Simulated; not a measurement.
# Preparing LiBeBO3 (P-1) as a host crystal, part 4 of 4

Before any defect goes in: LiBeBO3 (P-1) at rest, and how it screens a charge.

Plane-wave PAW DFT, PBEsol; relaxation of the host's cell and atoms; PAW set soft_1 (the session's first sound run).

So far. Step 3 (Dielectric tensors of the host): The principal values of the electronic dielectric tensor are 2.58, 2.84 and 2.88. The principal values of the static dielectric tensor are 5.65, 5.83 and 6.81.

## Step 7: Defect free supercell relaxed from displaced atoms

This step: plane-wave PAW DFT, PBEsol; relaxation of the defect-free supercell from random displacements, a test of the host's stability; PAW set soft_1.

pristine.rattled/input.yaml

```yaml
crystal:
  lattice:
    - [9.2333609051, -0.0055202797, 0.0071527846]
    - [4.5165287994, 8.185763253, -0.05224799]
    - [3.5821756271, 3.055021256, 10.7132460539]
  atoms:
    - { symbol: Li, position: [0.3716012402, 0.0650141704, 0.3313903602] }
    - { symbol: Li, position: [0.1283987598, 0.4349858296, 0.1686096398] }
    - { symbol: Be, position: [0.1785430644, 0.363653809, 0.422025589] }
    - { symbol: Be, position: [0.3214569356, 0.136346191, 0.077974411] }
    - { symbol: B, position: [0.034854899, 0.2015617308, 0.3847463661] }
    - { symbol: B, position: [0.465145101, 0.2984382692, 0.1152536339] }
    - { symbol: O, position: [0.1650284584, 0.0496701174, 0.3802273766] }
    - { symbol: O, position: [0.3349715416, 0.4503298826, 0.1197726234] }
    - { symbol: O, position: [0.061592699, 0.345461311, 0.3539448032] }
    - { symbol: O, position: [0.438407301, 0.154538689, 0.1460551969] }
    - { symbol: O, position: [0.371081378, 0.2116083388, 0.4198068728] }
    - { symbol: O, position: [0.128918622, 0.2883916612, 0.0801931272] }
    - { symbol: Li, position: [0.3716012402, 0.0650141704, 0.8313903602] }
    - { symbol: Li, position: [0.1283987598, 0.4349858296, 0.6686096398] }
    - { symbol: Be, position: [0.1785430644, 0.363653809, 0.922025589] }
    - { symbol: Be, position: [0.3214569356, 0.136346191, 0.577974411] }
    - { symbol: B, position: [0.034854899, 0.2015617308, 0.8847463661] }
    - { symbol: B, position: [0.465145101, 0.2984382692, 0.6152536339] }
    - { symbol: O, position: [0.1650284584, 0.0496701174, 0.8802273766] }
    - { symbol: O, position: [0.3349715416, 0.4503298826, 0.6197726235] }
    - { symbol: O, position: [0.061592699, 0.345461311, 0.8539448032] }
    - { symbol: O, position: [0.438407301, 0.154538689, 0.6460551968] }
    - { symbol: O, position: [0.371081378, 0.2116083388, 0.9198068728] }
    - { symbol: O, position: [0.128918622, 0.2883916612, 0.5801931272] }
    - { symbol: Li, position: [0.3716012402, 0.5650141704, 0.3313903602] }
    - { symbol: Li, position: [0.1283987598, 0.9349858296, 0.1686096398] }
    - { symbol: Be, position: [0.1785430644, 0.863653809, 0.422025589] }
    - { symbol: Be, position: [0.3214569356, 0.636346191, 0.077974411] }
    - { symbol: B, position: [0.034854899, 0.7015617308, 0.3847463661] }
    - { symbol: B, position: [0.465145101, 0.7984382692, 0.1152536339] }
[... 60 atom lines left out ...]
    - { symbol: O, position: [0.6650284584, 0.5496701174, 0.8802273766] }
    - { symbol: O, position: [0.8349715416, 0.9503298826, 0.6197726235] }
    - { symbol: O, position: [0.561592699, 0.845461311, 0.8539448032] }
    - { symbol: O, position: [0.938407301, 0.654538689, 0.6460551968] }
    - { symbol: O, position: [0.871081378, 0.7116083388, 0.9198068728] }
    - { symbol: O, position: [0.628918622, 0.7883916612, 0.5801931272] }
basis:
  ecutwfc: 420
  xc_grid: 2
hamiltonian:
  xc: pbesol
  pseudopotentials: { kind: paw, paw: { folder: soft_1 }, xc_functional: pbe }
kpoints:
  mp_grid: { grid: [1, 1, 1], shift: [0.25, 0.25, 0.25] }
scf:
  occupations: { method: fermi_dirac, width: 0.01 }
  max_iter: 80
output:
  forces: true
relax:
  f_tol: 0.01
  max_steps: 120
  random_displacement: { amplitude: 0.08, seed: 4218 }
checkpoint:
  write: "../pristine.rattled.run"
  compress: false
  write_wavefunctions: false
  write_every: 100000
```

Started as:

```console
$ dft run input.yaml --threads 4 --pin off --max-ram 7536MiB --backend cpu --events-out ev --progress --plain --runs-dir out
```

Numbers of over 12 decimals in the logs are rounded to 6 here.

The program printed:

```text
[...]
Crystal: 96 atoms, lattice volume = 811.361 Å³
Basis set: ecut = 420 eV, 15875 PW (Γ), exchange–correlation on 128×128×160 points (8 copies of the dense FFT grid, shifted against one another)
Bands: 304, of which v1, the nominal top of the filled ones, is band 208 counted from 1 (207 counted from 0)
Symmetry: 1 space group operations
k-points: 1
[...]
SCF iter   1: F=—  HF=-34197.687245 eV  |F-HF|=—  |Δ(HF+E_count)|=         —  Δρ=1.11e-1  dr2=9.47e1  ethr=3.10e-3  ⟨swp⟩=6.0  Hψ=1351  notcnv=0  defer=41
[...]
SCF iter   8: F=-34172.084625 eV  HF=-34172.084625 eV  |F-HF|=5.17e-8  |Δ(HF+E_count)|=   4.62e-6  Δρ=6.65e-6  dr2=2.98e-7  ethr=6.01e-10  ⟨swp⟩=4.0  Hψ=743  notcnv=0
SCF 1 converged in 8 iterations: F = -34172.084625 eV  dr2 = 2.98e-7
[...]
relax step   1: F+E_penalty+E_count = -34172.08462541 eV  Δ(F+E_penalty+E_count) = +0.000e0 eV  max|allowed force component| = 7.042e0 eV/Å  Δτ_max = 0.0000 Å  (8 SCF iters, dr2 threshold 2.50e-6 eV, accepted)
[...]
relax step   2: F+E_penalty+E_count = -34176.69187552 eV  Δ(F+E_penalty+E_count) = -4.607e0 eV  max|allowed force component| = 3.761e0 eV/Å  Δτ_max = 0.1536 Å  (6 SCF iters, dr2 threshold 1.00e-4 eV, accepted)
relax step   3: F+E_penalty+E_count = -34178.94504347 eV  Δ(F+E_penalty+E_count) = -2.253e0 eV  max|allowed force component| = 8.076e-2 eV/Å  Δτ_max = 0.1022 Å  (6 SCF iters, dr2 threshold 1.00e-4 eV, accepted)
relax step   4: F+E_penalty+E_count = -34178.95746991 eV  Δ(F+E_penalty+E_count) = -1.243e-2 eV  max|allowed force component| = 2.067e-2 eV/Å  Δτ_max = 0.0256 Å  (7 SCF iters, dr2 threshold 4.08e-7 eV, accepted)
SCF iter   1: F=—  HF=-34178.957203 eV  |F-HF|=—  |Δ(HF+E_count)|=         —  Δρ=5.73e-4  dr2=1.22e-3  ethr=4.59e-6  ⟨swp⟩=4.0  Hψ=572  notcnv=0  defer=87
[...]
SCF iter   6: F=-34178.958198 eV  HF=-34178.958198 eV  |F-HF|=4.15e-9  |Δ(HF+E_count)|=   1.70e-8  Δρ=2.35e-6  dr2=3.10e-8  ethr=2.40e-11  ⟨swp⟩=4.0  Hψ=762  notcnv=0
SCF 5 converged in 6 iterations: F = -34178.958198 eV  dr2 = 3.10e-8
relax step   5: F+E_penalty+E_count = -34178.95819757 eV  Δ(F+E_penalty+E_count) = -7.277e-4 eV  max|allowed force component| = 3.960e-3 eV/Å  Δτ_max = 0.0057 Å  (6 SCF iters, accepted)
SCF converged after 6 iterations
Free energy (F): -34178.958198 eV
[...]
Internal energy: -34178.958198 eV  (E = F + TS)
E sigma→0 (E₀):  -34178.958198 eV
Fermi energy:    6.436379 eV
[...]
--- Forces (eV/Å), atoms counted from 1 ---
  atom   1  Li    -0.00040738     0.00116039    -0.00049570
  atom   2  Li     0.00084226    -0.00087088    -0.00046709
  atom   3  Be    -0.00049009     0.00029842     0.00087607
  atom   4  Be     0.00057628    -0.00050115    -0.00203636
  atom   5  B     -0.00293084     0.00033931    -0.00222743
  atom   6  B      0.00346335     0.00023796     0.00116217
  atom   7  O     -0.00060909    -0.00163261     0.00126779
  atom   8  O      0.00055123     0.00118624    -0.00053040
  atom   9  O      0.00044839    -0.00034624     0.00136759
  atom  10  O     -0.00074338     0.00062344    -0.00178535
  atom  11  O      0.00111240     0.00000120     0.00151220
  atom  12  O     -0.00153509    -0.00010143    -0.00168609
  atom  13  Li    -0.00029530     0.00146706    -0.00019338
  atom  14  Li    -0.00011436    -0.00141117     0.00029113
  atom  15  Be     0.00034876     0.00106550     0.00328173
  atom  16  Be    -0.00004121    -0.00042244    -0.00180433
  atom  17  B     -0.00281688    -0.00012251    -0.00054070
  atom  18  B      0.00305693     0.00055076     0.00068270
  atom  19  O      0.00000940    -0.00035476     0.00072917
  atom  20  O     -0.00009294     0.00135602    -0.00096848
  atom  21  O     -0.00024513    -0.00085298    -0.00025691
  atom  22  O     -0.00030483     0.00013443    -0.00012570
  atom  23  O      0.00280604    -0.00025718     0.00028309
  atom  24  O     -0.00149590     0.00046498    -0.00016590
  atom  25  Li     0.00008346     0.00115848    -0.00015854
  atom  26  Li    -0.00001356    -0.00131242     0.00025475
  atom  27  Be     0.00035878     0.00117757     0.00111990
  atom  28  Be     0.00019236    -0.00120316    -0.00079205
  atom  29  B     -0.00387805    -0.00067770    -0.00073222
  atom  30  B      0.00309821     0.00082323     0.00016409
  atom  31  O      0.00002046    -0.00059803     0.00150192
  atom  32  O      0.00002600     0.00039453    -0.00051068
  atom  33  O      0.00035930    -0.00004899     0.00042362
  atom  34  O     -0.00090886     0.00070105    -0.00063066
  atom  35  O      0.00053396    -0.00030326     0.00153135
  atom  36  O     -0.00058906     0.00003482    -0.00042846
  atom  37  Li    -0.00053192     0.00109647    -0.00005084
  atom  38  Li     0.00047375    -0.00188428     0.00031024
  atom  39  Be    -0.00021575     0.00042298     0.00233102
  atom  40  Be     0.00035815    -0.00076416    -0.00177205
[...]
atom  85  Li     0.00002410     0.00196767    -0.00019922
  atom  86  Li    -0.00024012    -0.00177267     0.00026690
  atom  87  Be     0.00052856     0.00122471     0.00278843
  atom  88  Be    -0.00054109    -0.00047866    -0.00317484
  atom  89  B     -0.00365341    -0.00088388    -0.00016591
  atom  90  B      0.00342931     0.00032414     0.00060681
  atom  91  O      0.00015853    -0.00081107     0.00079128
  atom  92  O     -0.00013508     0.00094514    -0.00054038
  atom  93  O      0.00113822    -0.00057157    -0.00024361
  atom  94  O      0.00046895     0.00030022    -0.00049332
  atom  95  O      0.00153436    -0.00041881     0.00042332
  atom  96  O     -0.00108480    -0.00008510    -0.00042412
  max |Σ_I F_I| component: 3.77e-5 eV/Å
--- Relaxed structure (5 steps of the walk, 5 accepted, 0 SCFs on fresh bases) ---
  F+E_penalty+E_count = -34178.95819757 eV   max|allowed force component| = 3.960e-3 eV/Å
  atoms:
    - { symbol: Li, position: [0.371445, 0.065341, 0.331083] }
    - { symbol: Li, position: [0.128055, 0.435533, 0.168289] }
    - { symbol: Be, position: [0.178332, 0.364131, 0.421672] }
    - { symbol: Be, position: [0.321168, 0.136767, 0.077669] }
    - { symbol: B, position: [0.034660, 0.202011, 0.384383] }
    - { symbol: B, position: [0.464839, 0.298883, 0.114940] }
    - { symbol: O, position: [0.164861, 0.050197, 0.379696] }
    - { symbol: O, position: [0.334642, 0.450708, 0.119597] }
    - { symbol: O, position: [0.061389, 0.345920, 0.353591] }
    - { symbol: O, position: [0.438109, 0.154968, 0.145761] }
    - { symbol: O, position: [0.370869, 0.212016, 0.419478] }
    - { symbol: O, position: [0.128643, 0.288894, 0.079853] }
    - { symbol: Li, position: [0.371385, 0.065313, 0.831050] }
    - { symbol: Li, position: [0.128134, 0.435583, 0.668285] }
    - { symbol: Be, position: [0.178262, 0.364080, 0.921686] }
    - { symbol: Be, position: [0.321254, 0.136817, 0.577629] }
    - { symbol: B, position: [0.034580, 0.201981, 0.884364] }
    - { symbol: B, position: [0.464930, 0.298910, 0.614945] }
    - { symbol: O, position: [0.164783, 0.050177, 0.879640] }
    - { symbol: O, position: [0.334732, 0.450724, 0.619648] }
    - { symbol: O, position: [0.061314, 0.345880, 0.853612] }
    - { symbol: O, position: [0.438185, 0.155012, 0.645727] }
    - { symbol: O, position: [0.370780, 0.211959, 0.919507] }
    - { symbol: O, position: [0.128716, 0.288949, 0.579816] }
    - { symbol: Li, position: [0.371442, 0.565360, 0.331020] }
    - { symbol: Li, position: [0.128063, 0.935564, 0.168244] }
    - { symbol: Be, position: [0.178331, 0.864115, 0.421675] }
    - { symbol: Be, position: [0.321179, 0.636790, 0.077601] }
    - { symbol: B, position: [0.034656, 0.702021, 0.384367] }
    - { symbol: B, position: [0.464868, 0.798871, 0.114942] }
    - { symbol: O, position: [0.164857, 0.550214, 0.379649] }
    - { symbol: O, position: [0.334660, 0.950684, 0.119639] }
    - { symbol: O, position: [0.061386, 0.845925, 0.353587] }
    - { symbol: O, position: [0.438145, 0.654968, 0.145688] }
    - { symbol: O, position: [0.370867, 0.711997, 0.419473] }
    - { symbol: O, position: [0.128647, 0.788916, 0.079789] }
    - { symbol: Li, position: [0.371382, 0.565327, 0.831021] }
    - { symbol: Li, position: [0.128115, 0.935618, 0.668242] }
    - { symbol: Be, position: [0.178262, 0.864095, 0.921638] }
    - { symbol: Be, position: [0.321257, 0.636811, 0.577629] }
    - { symbol: B, position: [0.034585, 0.701985, 0.884363] }
    - { symbol: B, position: [0.464936, 0.798919, 0.614938] }
    - { symbol: O, position: [0.164780, 0.550165, 0.879682] }
    - { symbol: O, position: [0.334732, 0.950734, 0.619623] }
    - { symbol: O, position: [0.061335, 0.845888, 0.853544] }
    - { symbol: O, position: [0.438211, 0.655013, 0.645704] }
    - { symbol: O, position: [0.370791, 0.711969, 0.919453] }
    - { symbol: O, position: [0.128724, 0.788925, 0.579826] }
    - { symbol: Li, position: [0.871448, 0.065354, 0.331049] }
    - { symbol: Li, position: [0.628086, 0.435531, 0.168245] }
    - { symbol: Be, position: [0.678336, 0.364126, 0.421664] }
    - { symbol: Be, position: [0.821170, 0.136785, 0.077626] }
    - { symbol: B, position: [0.534660, 0.202030, 0.384372] }
    - { symbol: B, position: [0.964851, 0.298886, 0.114943] }
    - { symbol: O, position: [0.664860, 0.050207, 0.379704] }
    - { symbol: O, position: [0.834653, 0.450701, 0.119640] }
    - { symbol: O, position: [0.561390, 0.345941, 0.353573] }
    - { symbol: O, position: [0.938112, 0.154987, 0.145720] }
    - { symbol: O, position: [0.870869, 0.212002, 0.419479] }
    - { symbol: O, position: [0.628635, 0.288889, 0.079828] }
    - { symbol: Li, position: [0.871379, 0.065299, 0.831026] }
    - { symbol: Li, position: [0.628140, 0.435569, 0.668275] }
    - { symbol: Be, position: [0.678251, 0.364086, 0.921668] }
    - { symbol: Be, position: [0.821249, 0.136816, 0.577634] }
    - { symbol: B, position: [0.534570, 0.201984, 0.884375] }
    - { symbol: B, position: [0.964923, 0.298933, 0.614940] }
    - { symbol: O, position: [0.664770, 0.050170, 0.879680] }
    - { symbol: O, position: [0.834718, 0.450735, 0.619660] }
    - { symbol: O, position: [0.561307, 0.345887, 0.853586] }
    - { symbol: O, position: [0.938186, 0.155033, 0.645711] }
    - { symbol: O, position: [0.870789, 0.211958, 0.919485] }
    - { symbol: O, position: [0.628720, 0.288927, 0.579817] }
    - { symbol: Li, position: [0.871449, 0.565362, 0.331060] }
    - { symbol: Li, position: [0.628057, 0.935559, 0.168286] }
    - { symbol: Be, position: [0.678340, 0.864119, 0.421693] }
    - { symbol: Be, position: [0.821185, 0.636781, 0.077653] }
    - { symbol: B, position: [0.534656, 0.702016, 0.384382] }
    - { symbol: B, position: [0.964861, 0.798885, 0.114934] }
    - { symbol: O, position: [0.664860, 0.550206, 0.379686] }
    - { symbol: O, position: [0.834662, 0.950694, 0.119642] }
    - { symbol: O, position: [0.561378, 0.845927, 0.353609] }
    - { symbol: O, position: [0.938134, 0.654975, 0.145738] }
    - { symbol: O, position: [0.870870, 0.711988, 0.419500] }
    - { symbol: O, position: [0.628655, 0.788901, 0.079849] }
    - { symbol: Li, position: [0.871389, 0.565289, 0.831065] }
    - { symbol: Li, position: [0.628130, 0.935605, 0.668278] }
    - { symbol: Be, position: [0.678258, 0.864080, 0.921685] }
    - { symbol: Be, position: [0.821249, 0.636812, 0.577666] }
    - { symbol: B, position: [0.534582, 0.701987, 0.884359] }
    - { symbol: B, position: [0.964931, 0.798908, 0.614957] }
    - { symbol: O, position: [0.664782, 0.550169, 0.879666] }
    - { symbol: O, position: [0.834737, 0.950727, 0.619648] }
    - { symbol: O, position: [0.561308, 0.845888, 0.853606] }
    - { symbol: O, position: [0.938185, 0.655007, 0.645751] }
    - { symbol: O, position: [0.870791, 0.711973, 0.919500] }
    - { symbol: O, position: [0.628724, 0.788941, 0.579840] }
```

Run time: 54 s. Hardware: 4 threads of Arm Neoverse V1, shared host; peak memory 1.5 GiB; 3.4 min of CPU time.

Relaxation path:

| step | energy less that of the first step (eV) | largest force component (eV/Å) |
| --- | --- | --- |
| 1 | 0.0000 | 7.0416 |
| 2 | -4.6073 | 3.7610 |
| 3 | -6.8604 | 0.0808 |
| 4 | -6.8728 | 0.0207 |
| 5 | -6.8736 | 0.0040 |

The relaxation ends 72 meV an atom lower than the displaced start, with a largest force component of 0.0040 eV/Å.

## Step 8: What came out

```json
{
 "primitive cell vectors, lengths": "4.617, 4.675, 5.851 Å",
 "electronic dielectric constant": "principal values (2.58, 2.84, 2.88)",
 "static dielectric constant": "principal values (5.65, 5.83, 6.81)",
 "gap on the k-mesh of the response run (PBEsol)": "6.14 eV",
 "supercell relaxed in its symmetry less the displaced and relaxed one": "0.000 eV",
 "energy an atom at one point at (¼, ¼, ¼) less that on the dense mesh": "0.000 eV"
}
```

Step 7: The energy fell by 6.874 eV from the randomly displaced start; the atoms end within 0.005 Å of the sites as typed, once the mean shift is taken out. The displaced cell ends within 0.01 eV of the symmetric one relaxed in its symmetry, so no lower structure shows in this supercell. The k-mesh can miss the band edges, so this gap is an upper bound at this level. All at zero temperature.

[Logs are printed without paths, hosts, clocks, repeated set-up lines and the standing remarks that a program may print on its own settings, such as how far it seeks lower states.]

[Hosts, paths, dates, database ids (printed as entryN), source tags and the programs' standing remarks are cut or masked in the printed files.]

[Runs of the host that timed out are not shown.]

[For some hosts the program warned that the k-mesh of the response run may be too coarse for force constants and the static dielectric constant; such warnings are not always shown.]
